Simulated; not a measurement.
# TlSe (model structure): second-harmonic generation and kin

How strongly does TlSe (model structure) double the frequency of light? The cell was made here by substitution or stacking, whether or not such a phase is known.

Program: an electronic-structure code. Level of theory: DFT, PBE, plane-wave PAW, default files, scalar-relativistic, independent-particle optical response without local fields. Results are calculated unless marked as measured.

Report form: the programs' logs are mostly left out.

### Step 1. The structure

The cell holds 4 atoms: 2 Tl and 2 Se. Its edges and angles: a = 4.089 Å, b = 4.089 Å, c = 34.524 Å, α = 90.0°, β = 90.0°, γ = 120.0°. All In replaced by Tl in a single layer of InSe. Vacuum lies along c. The height across the vacuum is the one that the program set for its solve, not the one typed.

### Step 2. Relaxation

The structure was built or cut out here, so it is relaxed before any spectrum is computed.

This step: DFT, PBE, plane-wave PAW, default files, scalar-relativistic, relaxation.

The input, input.yaml:

```yaml
crystal:
  lattice:
    - [4.08903844, 0.0, 0.0]
    - [-2.04451922, 3.54121116, 0.0]
    - [0.0, 0.0, 21.30730456]
  atoms:
    - { symbol: Tl, position: [0.0, 0.0, 0.56624279] }
    - { symbol: Tl, position: [0.0, 0.0, 0.43375721] }
    - { symbol: Se, position: [0.33333333, 0.66666667, 0.62582535] }
    - { symbol: Se, position: [0.33333333, 0.66666667, 0.37417465] }
  periodic: [true, true, false]
kpoints:
  mp_grid: { grid: [8, 8, 1] }
scf:
  occupations: { method: fermi_dirac, width: 0.05 }
hamiltonian:
  xc: pbe
  pseudopotentials: { kind: paw }
output:
  forces: true
  stress: true
relax:
  f_tol: 0.02
  max_steps: 50
  cell: {}
```

Launch:

```
dft run input.yaml --threads 4 --pin off --max-ram 8192MiB --backend cpu --events-out ev --progress --plain --runs-dir out
```

Wall time 13 s (4 threads of AMD EPYC 9R14 (Zen 4), shared host); peak memory 0.92 GiB; 50 s of CPU time.

With the open boundary the program solves in a cell lengthened to 34.5 Å along the normal; volumes below are of that cell.

Step by step:

| step | energy less that of the first step (eV) | largest force component (eV/Å) | volume (Å³) |
| --- | --- | --- | --- |
| 1 | 0.0000 | 0.6140 | 499.91 |
| 2 | -0.0725 | 0.4431 | 514.93 |
| 3 | -0.1233 | 0.0589 | 524.70 |
| 4 | -0.1291 | 0.0329 | 532.98 |
| 5 | -0.1299 | 0.0063 | 536.93 |
| 6* | -0.1315 | 0.0065 | 536.93 |

Relaxation steps marked * repeat the geometry before them on a plane-wave basis chosen anew for their cell, so energy and pressure can jump there.

The run keeps the 12 symmetry operations that it works with, so distortions that break them were not tested.

| cell as run | before | after | change |
| --- | --- | --- | --- |
| a (Å) | 4.089 | 4.238 | +3.6 % |
| b (Å) | 4.089 | 4.238 | +3.6 % |

The atoms that moved most (Å, along periodic axes as changes of fractional coordinates times the final cell, across vacuum about the mean position):

| atom | dx | dy | dz | length |
| --- | --- | --- | --- | --- |
| Se3 | 0.000 | 0.000 | 0.060 | 0.060 |
| Se4 | 0.000 | 0.000 | -0.060 | 0.060 |
| Tl2 | 0.000 | 0.000 | -0.043 | 0.043 |
| Tl1 | 0.000 | 0.000 | 0.043 | 0.043 |

The relaxation ends with a largest force component of 0.0065 eV/Å.

### Step 3. Ground state and bands

The self-consistent density comes first; it also tells whether there is a gap, which decides the occupations and the need for a Drude term.

This step: DFT, PBE, plane-wave PAW, default files, scalar-relativistic, ground state.

The input, input.yaml:

```yaml
crystal:
  lattice:
    - [4.2377166815, 0.0, 0.0]
    - [-2.1188583408, 3.6699703002, 0.0]
    - [0.0, 0.0, 20.48]
  atoms:
    - { symbol: Tl, position: [0.0, 0.0, 0.5709971777] }
    - { symbol: Tl, position: [0.0, 0.0, 0.4290028223] }
    - { symbol: Se, position: [0.3333333333, 0.6666666667, 0.6338367221] }
    - { symbol: Se, position: [0.3333333333, 0.6666666667, 0.3661632779] }
kpoints:
  mp_grid: { grid: [7, 7, 1] }
  band_path:
    path:
      - [0.0, 0.0, 0.0]
      - [0.5, 0.0, 0.0]
      - [0.33333333, 0.33333333, 0.0]
      - [0.0, 0.0, 0.0]
    npoints: 20
scf:
  occupations: { method: fermi_dirac, width: 0.05 }
  n_extra_bands: 8
hamiltonian:
  xc: pbe
  pseudopotentials: { kind: paw }
output:
  forces: true
  stress: true
  populations: true
  write_bands: true
  write_density: true
  write_potential: true
  elf: true
  volumetric_format: npy
```

It took 5.1 s on 4 threads; peak memory 0.89 GiB.

This step gave:

```
free energy                  : -33827.1544 eV
Fermi energy                 : -0.7102 eV
gap by band count            : 0.5034 eV
electrons                    : 58
symmetry operations          : 12
gap on the path              : 0.5001 eV
least direct gap on the path : 0.5870 eV
```

There is a gap, 0.50 eV on the path. The cell is left with forces up to 0.01 eV/Å after its relaxation.

### Step 4. Spectrum

With the density converged, the vertical transitions are summed over the zone.

This step: DFT, PBE, plane-wave PAW, default files, scalar-relativistic, independent-particle optical response without local fields.

input.yaml, the sections that differ from step 3:

```yaml
kpoints:
  mp_grid: { grid: [7, 7, 1] }
scf:
  occupations: { method: fixed }
output:
  optics:
    e_range: [0, 15]
    de: 0.05
    sigma: 0.1
    nscf_kmesh: { grid: [15, 15, 1] }
    bands: { spectra_wanted_up_to: 15 }
# crystal, hamiltonian: as in step 3
```

Wall time 52 s (4 threads); peak memory 1.7 GiB.

Numbers from this step:

| Property | Result |
| --- | --- |
| static polarisability along x | 7.143 Å |
| onset (0.5 % absorbance, or the direct gap if higher) | 0.9109 eV |
| strongest absorbance peak | 3.869 eV |
| peak absorbance | 23.86 % |
| least direct gap on the mesh | 0.5870 eV |
| bands summed | 96 |
| spectra valid up to | 21.06 eV |
| program's estimate of the k-sum error in Im epsilon | 0.11 % |
| electrons in the f-sum | 27.41 |

The absorbance of the free sheet, E ∥ x or y has structure finer than the step of the table below, so its rows give means over 0.5 eV, whole bins alone (the curve runs from 0 to 15 eV). Peaks (eV: height): 2.45: 17.8, 2.85: 17.4, 3.85: 23.7, 5.05: 16.3, 5.70: 19.9, 9.10: 9.92, 13.85: 5.30.

Absorbance of the free sheet, E ∥ x or y against photon energy; means over each step:

| photon energy (eV) | absorbance of the free sheet, E ∥ x or y (%) |
| --- | --- |
| 0.5 | 8.0e-5 |
| 1.0 | 1.56 |
| 1.5 | 2.76 |
| 2.0 | 3.62 |
| 2.5 | 14.0 |
| 3.0 | 12.5 |
| 3.5 | 7.59 |
| 4.0 | 17.4 |
| 4.5 | 9.86 |
| 5.0 | 15.2 |
| 5.5 | 14.6 |
| 6.0 | 16.9 |
| 6.5 | 13.4 |
| 7.0 | 9.39 |
| 7.5 | 5.97 |
| 8.0 | 5.40 |
| 8.5 | 5.37 |
| 9.0 | 8.43 |
| 9.5 | 8.06 |
| 10.0 | 6.35 |
| 10.5 | 6.08 |
| 11.0 | 5.49 |
| 11.5 | 5.01 |
| 12.0 | 4.61 |
| 12.5 | 2.78 |
| 13.0 | 2.67 |
| 13.5 | 4.02 |
| 14.0 | 4.00 |
| 14.5 | 3.46 |

### Step 5. Second-order susceptibility

Perturbation theory gives the static χ(2) as a third derivative of the energy, with local fields and without empty bands; it vanishes with a centre of inversion.

This step: DFT, PBE, plane-wave PAW, default files, scalar-relativistic, static second-order response by perturbation theory.

input.yaml, the sections that differ from step 4:

```yaml
crystal:
  lattice:
    - [4.2377166815, 0.0, 0.0]
    - [-2.1188583408, 3.6699703002, 0.0]
    - [0.0, 0.0, 20.48]
  atoms:
    - { symbol: Tl, position: [0.0, 0.0, 0.5709971777] }
    - { symbol: Tl, position: [0.0, 0.0, 0.4290028223] }
    - { symbol: Se, position: [0.3333333333, 0.6666666667, 0.6338367221] }
    - { symbol: Se, position: [0.3333333333, 0.6666666667, 0.3661632779] }
  periodic: [true, true, false]
dielectric:
  raman: true
# kpoints, scf, hamiltonian: as in step 4
# output: removed
```

Wall time 23 min (4 threads); peak memory 4.8 GiB.

This step gave:

* largest chi(2) component at low energy: 336.5 nm pm/V

Static second-order susceptibility; symmetry ties some of these components together, cell value times cell height. Chi2, by row:

| component | χ(2) (nm·pm/V) |
| --- | --- |
| xxy | -336.5 |
| yyy | 336.5 |

### Step 6. Outcome

| Item | Value |
| --- | --- |
| gap on the path | 0.500 eV |
| least direct gap on the path | 0.587 eV |
| static polarisability along x | 7.14 Å |
| onset (0.5 % absorbance, or the direct gap if higher) | 0.911 eV |
| strongest absorbance peak | 3.87 eV |
| peak absorbance | 23.9 % |
| largest chi(2) component at low energy (second-order susceptibility) | 336 nm pm/V |

**Reading.** The largest component at low energy is 336 nm pm/V. In the base spectrum excitons and phonon-assisted transitions are missing, and so are local fields; PBE gaps are as a rule too small, which pulls the onset down and the polarisability up, while the missing spin-orbit coupling works the other way with such heavy atoms. In the base run ε includes the program's bounded estimate of what the bands above those summed add. Spin-orbit coupling is left out although heavy atoms are present. In the base run the cell is 20.5 Å high, and the in-plane polarisability is (ε − 1) times that height over 4π; a run in another cell uses its own height.

[Logs are printed without paths, hosts, clocks, repeated set-up lines and the standing remarks that a program may print on its own settings, such as how far it seeks lower states.]

[Hosts, paths, dates, database ids (printed as entryN), source tags and the programs' standing remarks are cut or masked in the printed files.]
